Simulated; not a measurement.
**Phonon-limited resistivity of YbAs (Fm-3m)**

Question: is the lattice of YbAs (Fm-3m) stable, and if so, what are its coupling constant and resistivity?

Program: an electronic-structure code. Level of theory: DFT PBE, scalar-relativistic, plane waves, PAW. Results are calculated unless marked as measured.

**Measured values to reproduce.**

For YbAs (earlier literature measurement), “Thermal Properties of Heavy Fermion Compound YbP” (2001, arxiv:cond-mat/0107085) quotes earlier work: Sommerfeld coefficient γ (electronic specific heat coefficient) 270 mJ/(mol K²).

## Step 1: The starting structure

The structure is cubic, space group Fm-3m (No. 225). The conventional cell has a = 5.698 Å, b = 5.698 Å, c = 5.698 Å, α = 90.00°, β = 90.00°, γ = 90.00°. Nearest to Yb lie 6 As at 2.85 Å. Nearest to As lie 6 Yb at 2.85 Å. Farther neighbours are not listed.

## Step 2: Relaxation

The structure is brought to rest under this functional.

Contents of input.yaml:

```yaml
crystal:
  lattice:
    - [0.0, 2.849, 2.849]
    - [2.849, 0.0, 2.849]
    - [2.849, 2.849, 0.0]
  atoms:
    - { symbol: Yb, position: [0.0, 0.0, 0.0] }
    - { symbol: As, position: [0.5, 0.5, 0.5] }
kpoints:
  mp_grid: { grid: [10, 10, 10] }
hamiltonian:
  xc: pbe
scf:
  occupations: { method: gaussian, width: 0.1 }
output:
  forces: true
  stress: true
  eigenvalues: true
  write_density: true
  write_potential: true
  elf: true
  volumetric_format: npy
relax:
  adjacent_minimum: "off"
  f_tol: 0.005
  max_steps: 80
  cell: { stress_tol: 0.05 }
```

The run is started by

```sh
$ dft run input.yaml --threads 4 --pin off --max-ram 10240MiB --backend cpu --events-out ev --progress --plain --runs-dir out
```

Numbers of over 12 decimals in the logs are rounded to 6 here.

What it wrote:

```text
Engine: dft, aarch64-unknown-linux-gnu
Pseudopotentials: kind: paw
Pseudopotential: Yb, paw, valence charge 24, recommended cutoff 420 eV (normal), Yb.paw
Pseudopotential: As, paw, valence charge 15, recommended cutoff 420 eV (normal), As.paw
Functional definition: PBE
  parameter kappa = 0.804
  parameter beta = 0.066725
  exchange = pbe_x(kappa = kappa, mu = beta*pi^2/3)
  correlation = pbe_c(beta = beta)
Crystal: 2 atoms, lattice volume = 46.250 Å³
Basis set: ecut = 420 eV, 893 PW (Γ), exchange–correlation on 54×54×54 points (8 copies of the dense FFT grid, shifted against one another)
Bands: 24, of which v1, the nominal top of the filled ones, is band 20 counted from 1 (19 counted from 0)
Symmetry: 48 space group operations
Space group: Fm-3m (ITA 225), of the structure as read, at distance tolerance 3.6e-5 Å
k-points: 47 of 1000
Non-local potential: Yb, projectors of the file, l = 0: 3, l = 1: 2, l = 2: 2, l = 3: 3
Non-local potential: As, projectors of the file, l = 0: 2, l = 1: 2, l = 2: 3, l = 3: 1
PAW form: soft (Blöchl's): semilocal exchange-correlation on the pseudo side does not see the compensation charge
PAW one-centre angular grid: Yb, 590 points (default); XC on 64 Gauss nodes
PAW one-centre angular grid: As, 590 points (default); XC on 64 Gauss nodes
Initial density: superposition of atomic densities (neutral atoms: chi_scale 0, normalization atom), corrected by the library's trained network
Initial wavefunctions: pseudopotential atomic-orbital guess
Functional: x = pbe(κ = 0.804, μ = 0.219515), c = pbe(β = 0.066725)
SCF iter   1: F=—  HF=-18653.401125 eV  |F-HF|=—  |Δ(HF+E_count)|=         —  Δρ=4.95e-3  dr2=1.05e-2  ethr=1.77e-3  ⟨swp⟩=5.3  Hψ=4663  notcnv=0
preconditioner: auto → Kerker (q_TF=auto, 2.652 Å⁻¹)  [metal: Δε(μ)=0.023 eV  Ē_g=10.927 eV  σ=0.100 eV  W_gap=0.13  n_scr=14 (ndim 8)  ℏωp=28.4 eV  f_vac=0.000  D(μ)=3.01/eV (n_scr^D=26)]
SCF iter   2: F=—  HF=-18653.397985 eV  |F-HF|=—  |Δ(HF+E_count)|=   3.14e-3  Δρ=2.99e-3  dr2=4.06e-3  ethr=2.70e-5  ⟨swp⟩=2.0  Hψ=2418  notcnv=0
SCF iter   3: F=—  HF=-18653.397573 eV  |F-HF|=—  |Δ(HF+E_count)|=   4.12e-4  Δρ=8.12e-4  dr2=2.56e-4  ethr=1.04e-5  ⟨swp⟩=2.4  Hψ=1753  notcnv=0
SCF iter   4: F=—  HF=-18653.397525 eV  |F-HF|=—  |Δ(HF+E_count)|=   4.84e-5  Δρ=2.15e-4  dr2=2.52e-5  ethr=6.56e-7  ⟨swp⟩=2.3  Hψ=1901  notcnv=0
SCF iter   5: F=—  HF=-18653.397509 eV  |F-HF|=—  |Δ(HF+E_count)|=   1.54e-5  Δρ=7.85e-5  dr2=3.50e-6  ethr=6.47e-8  ⟨swp⟩=2.0  Hψ=2033  notcnv=0
SCF iter   6: F=—  HF=-18653.397511 eV  |F-HF|=—  |Δ(HF+E_count)|=   2.00e-6  Δρ=3.92e-5  dr2=6.76e-7  ethr=8.97e-9  ⟨swp⟩=2.4  Hψ=2072  notcnv=0
SCF iter   7: F=—  HF=-18653.397511 eV  |F-HF|=—  |Δ(HF+E_count)|=   6.03e-7  Δρ=2.32e-5  dr2=1.56e-7  ethr=1.73e-9  ⟨swp⟩=2.0  Hψ=1989  notcnv=0
SCF iter   8: F=-18653.397510 eV  HF=-18653.397510 eV  |F-HF|=4.15e-8  |Δ(HF+E_count)|=   6.05e-7  Δρ=7.01e-6  dr2=2.26e-8  ethr=2.56e-10  ⟨swp⟩=11.7  Hψ=11324  notcnv=0
SCF 1 converged in 8 iterations: F = -18653.397510 eV  dr2 = 2.26e-8
  greatest PAW one-centre occupation: 0.999 electrons in one spin orbital (limit 2), on the As atom at site 1 (counted from 0), in its partial waves of l = 2
relax step   1: F+E_penalty+E_count = -18653.39750989 eV  Δ(F+E_penalty+E_count) = +0.000e0 eV  max|allowed force component| = 4.273e-30 eV/Å  Δτ_max = 0.0000 Å  P = +3.646 GPa  Ω = 46.250 Å³  (8 SCF iters, dr2 threshold 1.00e-7 eV, accepted)
Crystal: 2 atoms, lattice volume = 50.838 Å³
Basis set: ecut = 420 eV, 965 PW (Γ), exchange–correlation on 54×54×54 points (8 copies of the dense FFT grid, shifted against one another)
Initial density: handed on by an earlier stage of this run
Initial wavefunctions: those handed on with the density
iter 1 solved again at ethr=1.39e-3 eV; its pass at ethr=3.10e-3 eV (dr2=5.44e-1 eV) is discarded
SCF iter   1: F=—  HF=-18653.465841 eV  |F-HF|=—  |Δ(HF+E_count)|=         —  Δρ=3.46e-2  dr2=5.43e-1  ethr=1.39e-3  ⟨swp⟩=1.6  Hψ=7999  notcnv=0
preconditioner: auto → Kerker (q_TF=auto, 2.610 Å⁻¹)  [metal: Δε(μ)=0.020 eV  Ē_g=10.883 eV  σ=0.100 eV  W_gap=0.11  n_scr=14 (ndim 8)  ℏωp=27.1 eV  f_vac=0.000  D(μ)=2.64/eV (n_scr^D=26)]
SCF iter   2: F=—  HF=-18653.419278 eV  |F-HF|=—  |Δ(HF+E_count)|=   4.66e-2  Δρ=1.36e-2  dr2=8.65e-2  ethr=1.39e-3  ⟨swp⟩=1.6  Hψ=1462  notcnv=0
SCF iter   3: F=—  HF=-18653.413222 eV  |F-HF|=—  |Δ(HF+E_count)|=   6.06e-3  Δρ=1.11e-3  dr2=1.13e-3  ethr=2.22e-4  ⟨swp⟩=1.4  Hψ=1729  notcnv=0
SCF iter   4: F=—  HF=-18653.413274 eV  |F-HF|=—  |Δ(HF+E_count)|=   5.18e-5  Δρ=5.52e-4  dr2=2.36e-4  ethr=2.90e-6  ⟨swp⟩=2.9  Hψ=2400  notcnv=0
SCF iter   5: F=—  HF=-18653.413420 eV  |F-HF|=—  |Δ(HF+E_count)|=   1.47e-4  Δρ=3.13e-4  dr2=3.45e-5  ethr=6.04e-7  ⟨swp⟩=2.0  Hψ=2034  notcnv=0
SCF iter   6: F=—  HF=-18653.413438 eV  |F-HF|=—  |Δ(HF+E_count)|=   1.77e-5  Δρ=1.52e-4  dr2=1.17e-5  ethr=8.84e-8  ⟨swp⟩=2.5  Hψ=2030  notcnv=0
SCF iter   7: F=—  HF=-18653.413436 eV  |F-HF|=—  |Δ(HF+E_count)|=   1.66e-6  Δρ=4.12e-5  dr2=1.20e-6  ethr=3.01e-8  ⟨swp⟩=2.1  Hψ=1695  notcnv=0
SCF iter   8: F=—  HF=-18653.413437 eV  |F-HF|=—  |Δ(HF+E_count)|=   2.32e-7  Δρ=5.86e-5  dr2=1.29e-6  ethr=5.13e-10  ⟨swp⟩=14.5  Hψ=12710  notcnv=0
SCF iter   9: F=-18653.413437 eV  HF=-18653.413437 eV  |F-HF|=2.43e-9  |Δ(HF+E_count)|=   9.43e-8  Δρ=4.19e-6  dr2=1.09e-8  ethr=5.13e-10  ⟨swp⟩=9.5  Hψ=9838  notcnv=0
SCF 2 converged in 9 iterations: F = -18653.413437 eV  dr2 = 1.09e-8
relax step   2: F+E_penalty+E_count = -18653.41343652 eV  Δ(F+E_penalty+E_count) = -1.593e-2 eV  max|allowed force component| = 1.315e-31 eV/Å  Δτ_max = 0.0000 Å  P = -2.040 GPa  Ω = 50.838 Å³  energy of the carried Pulay correction = -5.674e-4 eV  (9 SCF iters, dr2 threshold 2.00e-7 eV, accepted)
Crystal: 2 atoms, lattice volume = 49.091 Å³
Basis set: ecut = 420 eV, 941 PW (Γ), exchange–correlation on 54×54×54 points (8 copies of the dense FFT grid, shifted against one another)
iter 1 solved again at ethr=1.86e-4 eV; its pass at ethr=3.10e-3 eV (dr2=7.24e-2 eV) is discarded
SCF iter   1: F=—  HF=-18653.432017 eV  |F-HF|=—  |Δ(HF+E_count)|=         —  Δρ=1.27e-2  dr2=7.04e-2  ethr=1.86e-4  ⟨swp⟩=1.9  Hψ=7306  notcnv=0
preconditioner: auto → Kerker (q_TF=auto, 2.626 Å⁻¹)  [metal: Δε(μ)=0.019 eV  Ē_g=10.702 eV  σ=0.100 eV  W_gap=0.11  n_scr=14 (ndim 8)  ℏωp=27.5 eV  f_vac=0.000  D(μ)=4.02/eV (n_scr^D=58)]
SCF iter   2: F=—  HF=-18653.427113 eV  |F-HF|=—  |Δ(HF+E_count)|=   4.90e-3  Δρ=5.94e-3  dr2=1.58e-2  ethr=1.81e-4  ⟨swp⟩=1.2  Hψ=1157  notcnv=0
SCF iter   3: F=—  HF=-18653.426020 eV  |F-HF|=—  |Δ(HF+E_count)|=   1.09e-3  Δρ=9.53e-4  dr2=6.28e-4  ethr=4.05e-5  ⟨swp⟩=1.1  Hψ=1198  notcnv=0
SCF iter   4: F=—  HF=-18653.426097 eV  |F-HF|=—  |Δ(HF+E_count)|=   7.76e-5  Δρ=4.06e-4  dr2=4.12e-5  ethr=1.61e-6  ⟨swp⟩=2.4  Hψ=2053  notcnv=0
SCF iter   5: F=—  HF=-18653.426113 eV  |F-HF|=—  |Δ(HF+E_count)|=   1.52e-5  Δρ=1.02e-4  dr2=9.85e-6  ethr=1.06e-7  ⟨swp⟩=2.5  Hψ=1990  notcnv=0
SCF iter   6: F=—  HF=-18653.426112 eV  |F-HF|=—  |Δ(HF+E_count)|=   6.57e-7  Δρ=7.44e-5  dr2=3.10e-6  ethr=2.52e-8  ⟨swp⟩=1.6  Hψ=1479  notcnv=0
SCF iter   7: F=-18653.426112 eV  HF=-18653.426112 eV  |F-HF|=1.29e-7  |Δ(HF+E_count)|=   2.44e-7  Δρ=1.57e-5  dr2=7.10e-8  ethr=5.13e-10  ⟨swp⟩=11.2  Hψ=11527  notcnv=0
SCF 3 converged in 7 iterations: F = -18653.426112 eV  dr2 = 7.10e-8
relax step   3: F+E_penalty+E_count = -18653.42611153 eV  Δ(F+E_penalty+E_count) = -1.268e-2 eV  max|allowed force component| = 1.473e-29 eV/Å  Δτ_max = 0.0000 Å  P = -0.190 GPa  Ω = 49.091 Å³  energy of the carried Pulay correction = -3.577e-4 eV  (7 SCF iters, dr2 threshold 2.00e-7 eV, accepted)
[...]
relax step   4: F+E_penalty+E_count = -18653.42622842 eV  Δ(F+E_penalty+E_count) = -1.169e-4 eV  max|allowed force component| = 9.992e-30 eV/Å  Δτ_max = 0.0000 Å  P = +0.013 GPa  Ω = 48.918 Å³  energy of the carried Pulay correction = -3.366e-4 eV  (6 SCF iters, dr2 threshold 9.05e-8 eV, accepted)
Basis set: ecut = 420 eV, 941 PW (Γ), exchange–correlation on 60×60×60 points (8 copies of the dense FFT grid, shifted against one another)
Initial wavefunctions: pseudopotential atomic-orbital guess (no wavefunctions were taken with the density)
iter 1 solved again at ethr=8.83e-8 eV; its pass at ethr=3.10e-3 eV (dr2=3.45e-5 eV) is discarded
SCF iter   1: F=—  HF=-18653.426593 eV  |F-HF|=—  |Δ(HF+E_count)|=         —  Δρ=5.06e-5  dr2=1.73e-7  ethr=8.83e-8  ⟨swp⟩=4.2  Hψ=8857  notcnv=0
preconditioner: auto → Kerker (q_TF=auto, 2.627 Å⁻¹)  [metal: Δε(μ)=0.018 eV  Ē_g=10.771 eV  σ=0.100 eV  W_gap=0.10  n_scr=14 (ndim 8)  ℏωp=27.6 eV  f_vac=0.000  D(μ)=3.43/eV (n_scr^D=26)]
SCF iter   2: F=—  HF=-18653.426596 eV  |F-HF|=—  |Δ(HF+E_count)|=   3.35e-6  Δρ=3.18e-5  dr2=1.70e-7  ethr=4.42e-10  ⟨swp⟩=2.9  Hψ=2189  notcnv=0
SCF iter   3: F=—  HF=-18653.426597 eV  |F-HF|=—  |Δ(HF+E_count)|=   9.07e-7  Δρ=1.17e-5  dr2=7.20e-8  ethr=4.37e-10  ⟨swp⟩=2.1  Hψ=1992  notcnv=0
SCF iter   4: F=—  HF=-18653.426597 eV  |F-HF|=—  |Δ(HF+E_count)|=   6.61e-9  Δρ=4.67e-6  dr2=1.07e-8  ethr=1.85e-10  ⟨swp⟩=2.2  Hψ=2013  notcnv=0
SCF iter   5: F=—  HF=-18653.426597 eV  |F-HF|=—  |Δ(HF+E_count)|=   3.86e-9  Δρ=1.51e-6  dr2=9.15e-10  ethr=2.73e-11  ⟨swp⟩=2.3  Hψ=1874  notcnv=0
SCF iter   6: F=—  HF=-18653.426597 eV  |F-HF|=—  |Δ(HF+E_count)|=  2.26e-10  Δρ=4.96e-7  dr2=1.55e-10  ethr=2.35e-12  ⟨swp⟩=2.2  Hψ=1897  notcnv=0
SCF iter   7: F=-18653.426597 eV  HF=-18653.426597 eV  |F-HF|=3.64e-12  |Δ(HF+E_count)|=  2.55e-11  Δρ=1.01e-7  dr2=7.24e-12  ethr=1.00e-12  ⟨swp⟩=6.0  Hψ=7155  notcnv=0
SCF 5 converged in 7 iterations: F = -18653.426597 eV  dr2 = 7.24e-12
relax step   5: F+E_penalty+E_count = -18653.42659735 eV  Δ(F+E_penalty+E_count) = -3.689e-4 eV  max|allowed force component| = 1.627e-30 eV/Å  Δτ_max = 0.0000 Å  P = +0.017 GPa  Ω = 48.918 Å³  stress off target by 1.72e-2 GPa  SCF on the basis re-selected at this cell (its energy is not comparable with the rows above)  (7 SCF iters)
basis re-selected at this cell: Δ(F+E_penalty+E_count) = -3.689e-4 eV, ΔP = +0.005 GPa vs the last step (what re-selecting the basis moved, of the pressure what is left beyond the Pulay correction that the steps carried, after the strain that the cell walked since its last selection, with what the two solves' SCF thresholds leave and, on support functions, any second-order correction that the steps lacked; it is no measure of the basis error at this ecutwfc). The dense FFT grid was sized anew with the basis: this SCF ran on 30×30×30 points, the steps before it on 27×27×27, so part of this shift can come from that change (see relax.cell in the input reference). [rest of the remark cut]
SCF converged after 7 iterations
Free energy (F): -18653.426597 eV
Harris-Foulkes:  -18653.426597 eV  (|F-HF|=3.64e-12)
Internal energy: -18653.409469 eV  (E = F + TS)
E sigma→0 (E₀):  -18653.418033 eV
Entropy (-TS):   -0.017128 eV (-8.564 meV/atom)
Fermi energy:    11.484456 eV
--- Per-component energies (eV) ---
  E_band       = -167.392443
  E_kinetic    = 465.514738
  E_local      = -7482.348193  (includes V_loc(G=0)·N_el)
  E_nonlocal   = -139.051455
  E_hartree    = 3455.341838
  E_xc         = -246.902711
  E_vxc        = -288.397661  (∫ρ·V_xc dr)
  E_paw        = -9178.445787  (= ΣΔE_a)
  E_vpaw       = 366.206488  (= ΣTr[D̂ρ^β])
  E_aug_tail   = 0.000012  (compensation charges beyond the density's cutoff)
  E_ewald      = -5527.517911
  E_smearing   = -0.017128  (= −TS)
  E_closure    = -0.000000  (closes the sum)
  Σ components = -18653.426597   (vs F -18653.426597, Δ=0.00e0)
--- Forces (eV/Å), atoms counted from 1 ---
  atom   1  Yb     0.00000000    -0.00000000    -0.00000000
  atom   2  As    -0.00000000     0.00000000     0.00000000
  max |Σ_I F_I| component: 7.23e-31 eV/Å
--- Stress (GPa, compression-positive) ---
        0.017174      -0.000000      -0.000000
       -0.000000       0.017174       0.000000
       -0.000000      -0.000000       0.017174
  P = ⅓ Tr σ = 0.0172 GPa (0.172 kbar)
--- Band table (eV; the first three rows and the last of 47) ---
  k-point 0: bands = [... 16 lower, 11.1742, 12.9379, 12.9379, 12.9379, 14.4352, 14.4352, 14.4352, 15.3421]
  k-point 1: bands = [... 16 lower, 11.1744, 12.1014, 12.5077, 12.5077, 14.5992, 14.6633, 14.6633, 15.9542]
  k-point 2: bands = [... 16 lower, 11.1750, 11.3611, 11.8385, 11.8385, 14.7178, 15.1600, 15.1600, 17.1970]
  k-point 46: bands = [... 16 lower, 11.1298, 11.1492, 11.2100, 11.2706, 14.9354, 16.1529, 16.5792, 18.1876]
--- Relaxed structure (4 steps of the walk, 4 accepted, 1 SCFs on fresh bases) ---
  F+E_penalty+E_count = -18653.42659735 eV   max|allowed force component| = 1.627e-30 eV/Å   (the final SCF, on the basis selected at the relaxed cell)
  cell:  # Å, volume = 48.9178 Å³
    - [0, 2.902768, 2.902768]
    - [2.902768, 0, 2.902768]
    - [2.902768, 2.902768, 0]
  atoms:
    - { symbol: Yb, position: [0, 0, 0] }
    - { symbol: As, position: [0.5, 0.5, 0.5] }
```

The job ended after 4.6 s (4 threads of Arm Neoverse V2, shared host; peak memory 0.41 GiB).

The steps of the relaxation:

| step | energy less that of the first step (eV) | largest force component (eV/Å) | pressure (GPa) | volume (Å³) |
| --- | --- | --- | --- | --- |
| 1 | 0.0000 | 0.0000 | 3.65 | 46.25 |
| 2 | -0.0159 | 0.0000 | -2.04 | 50.84 |
| 3 | -0.0286 | 0.0000 | -0.19 | 49.09 |
| 4 | -0.0287 | 0.0000 | 0.01 | 48.92 |
| 5* | -0.0291 | 0.0000 | 0.02 | 48.92 |

Relaxation steps marked * repeat the geometry before them on a plane-wave basis chosen anew for their cell, so energy and pressure can jump there.

The run keeps the 48 symmetry operations that it works with, so distortions that break them were not tested.

| conventional cell, symmetrised | before | after | change |
| --- | --- | --- | --- |
| a (Å) | 5.698 | 5.806 | +1.9 % |
| b (Å) | 5.698 | 5.806 | +1.9 % |
| c (Å) | 5.698 | 5.806 | +1.9 % |
| volume (Å³/atom) | 23.12 | 24.46 | +5.8 % |

Final coordinates:

```xyz
2
Lattice="0.0000 2.9028 2.9028 2.9028 0.0000 2.9028 2.9028 2.9028 0.0000" Properties=species:S:1:pos:R:3 pbc="T T T"
Yb    0.0000    0.0000    0.0000
As    2.9028    2.9028    2.9028
```

Numbers from this step:

```yaml
pressure: 0.01717 GPa
volume_per_atom: 24.46 Å³
metallic_on_mesh: yes
gap_on_the_k_mesh: 0 eV
```

Valence density in the ac plane of the conventional cell at fractional y = 0.000, with atoms of Yb and As within 0.2 Å of it. It is the smooth field of the valence electrons, not physical close to the nuclei.

Ten steps, logarithmic in the rise over the least value, from '0' (0 e/Å³) to '9' (33 e/Å³), each cell a mean:
```
9731014786210258
6420012453100135
2100001111000012
0000000000000000
1100000110000001
2210002342100012
6421014786200136
9621026998410158
8621025897310147
5310013564200124
1100001221000011
0000000000000000
1000000111000001
4210001222100023
8620013664210147
9841015896210269
```
Columns run along a (5.8 Å), rows up along c (5.8 Å), edges of the conventional cell, whose origin can differ from the input's. Atoms in or near the plane, at fractional coordinates: Yb at (0.00, 0.00), Yb at (0.50, 0.50), As at (0.50, 0.00), As at (0.00, 0.50).

ELF in the ac plane of the conventional cell at fractional y = 0.000, with atoms of Yb and As within 0.2 Å of it. It is the smooth field of the valence electrons, not physical close to the nuclei.

Ten even steps from '0' (0.08) to '9' (0.78), each cell a mean:
```
9961586325872389
9730588667871158
4200378888851013
2111235555421112
7764100111002577
8886103664104888
4687127999415875
1487249989615862
2587238999615863
6787115897305886
8885101342003788
5542111221112355
1100257777641001
6410488888861036
9941587546871279
8961586214872499
```
Columns run along a (5.8 Å), rows up along c (5.8 Å), edges of the conventional cell, whose origin can differ from the input's. Atoms in or near the plane, at fractional coordinates: Yb at (0.00, 0.00), Yb at (0.50, 0.50), As at (0.50, 0.00), As at (0.00, 0.50).

Electrostatic potential energy in the ac plane of the conventional cell at fractional y = 0.000, with atoms of Yb and As within 0.2 Å of it. With pseudopotentials it is smooth inside the atoms' cores, unlike the true potential.

Ten even steps from '0' (-53 eV) to '9' (25 eV), each cell a mean:
```
0157876997677630
2467876666788753
6678887777888876
7888888888888887
7888887777888887
6678876545788876
8668864113578767
9867762001478769
9767763001578769
6678875324678766
7788887666788877
8888888778888888
7788888778888877
4578887666788765
1357876786688641
0147876998677620
```
Columns run along a (5.8 Å; values clipped at the 3rd and 97th percentile), rows up along c (5.8 Å), edges of the conventional cell, whose origin can differ from the input's. Atoms in or near the plane, at fractional coordinates: Yb at (0.00, 0.00), Yb at (0.50, 0.50), As at (0.50, 0.00), As at (0.00, 0.50).

The largest force is now zero by symmetry and the largest stress component 0.017 GPa, small enough for phonons.

[end of part 1 of 3]

[Logs are printed without paths, hosts, clocks, repeated set-up lines and the standing remarks that a program may print on its own settings, such as how far it seeks lower states.]

[Hosts, paths, dates, database ids (printed as entryN), source tags and the programs' standing remarks are cut or masked in the printed files.]
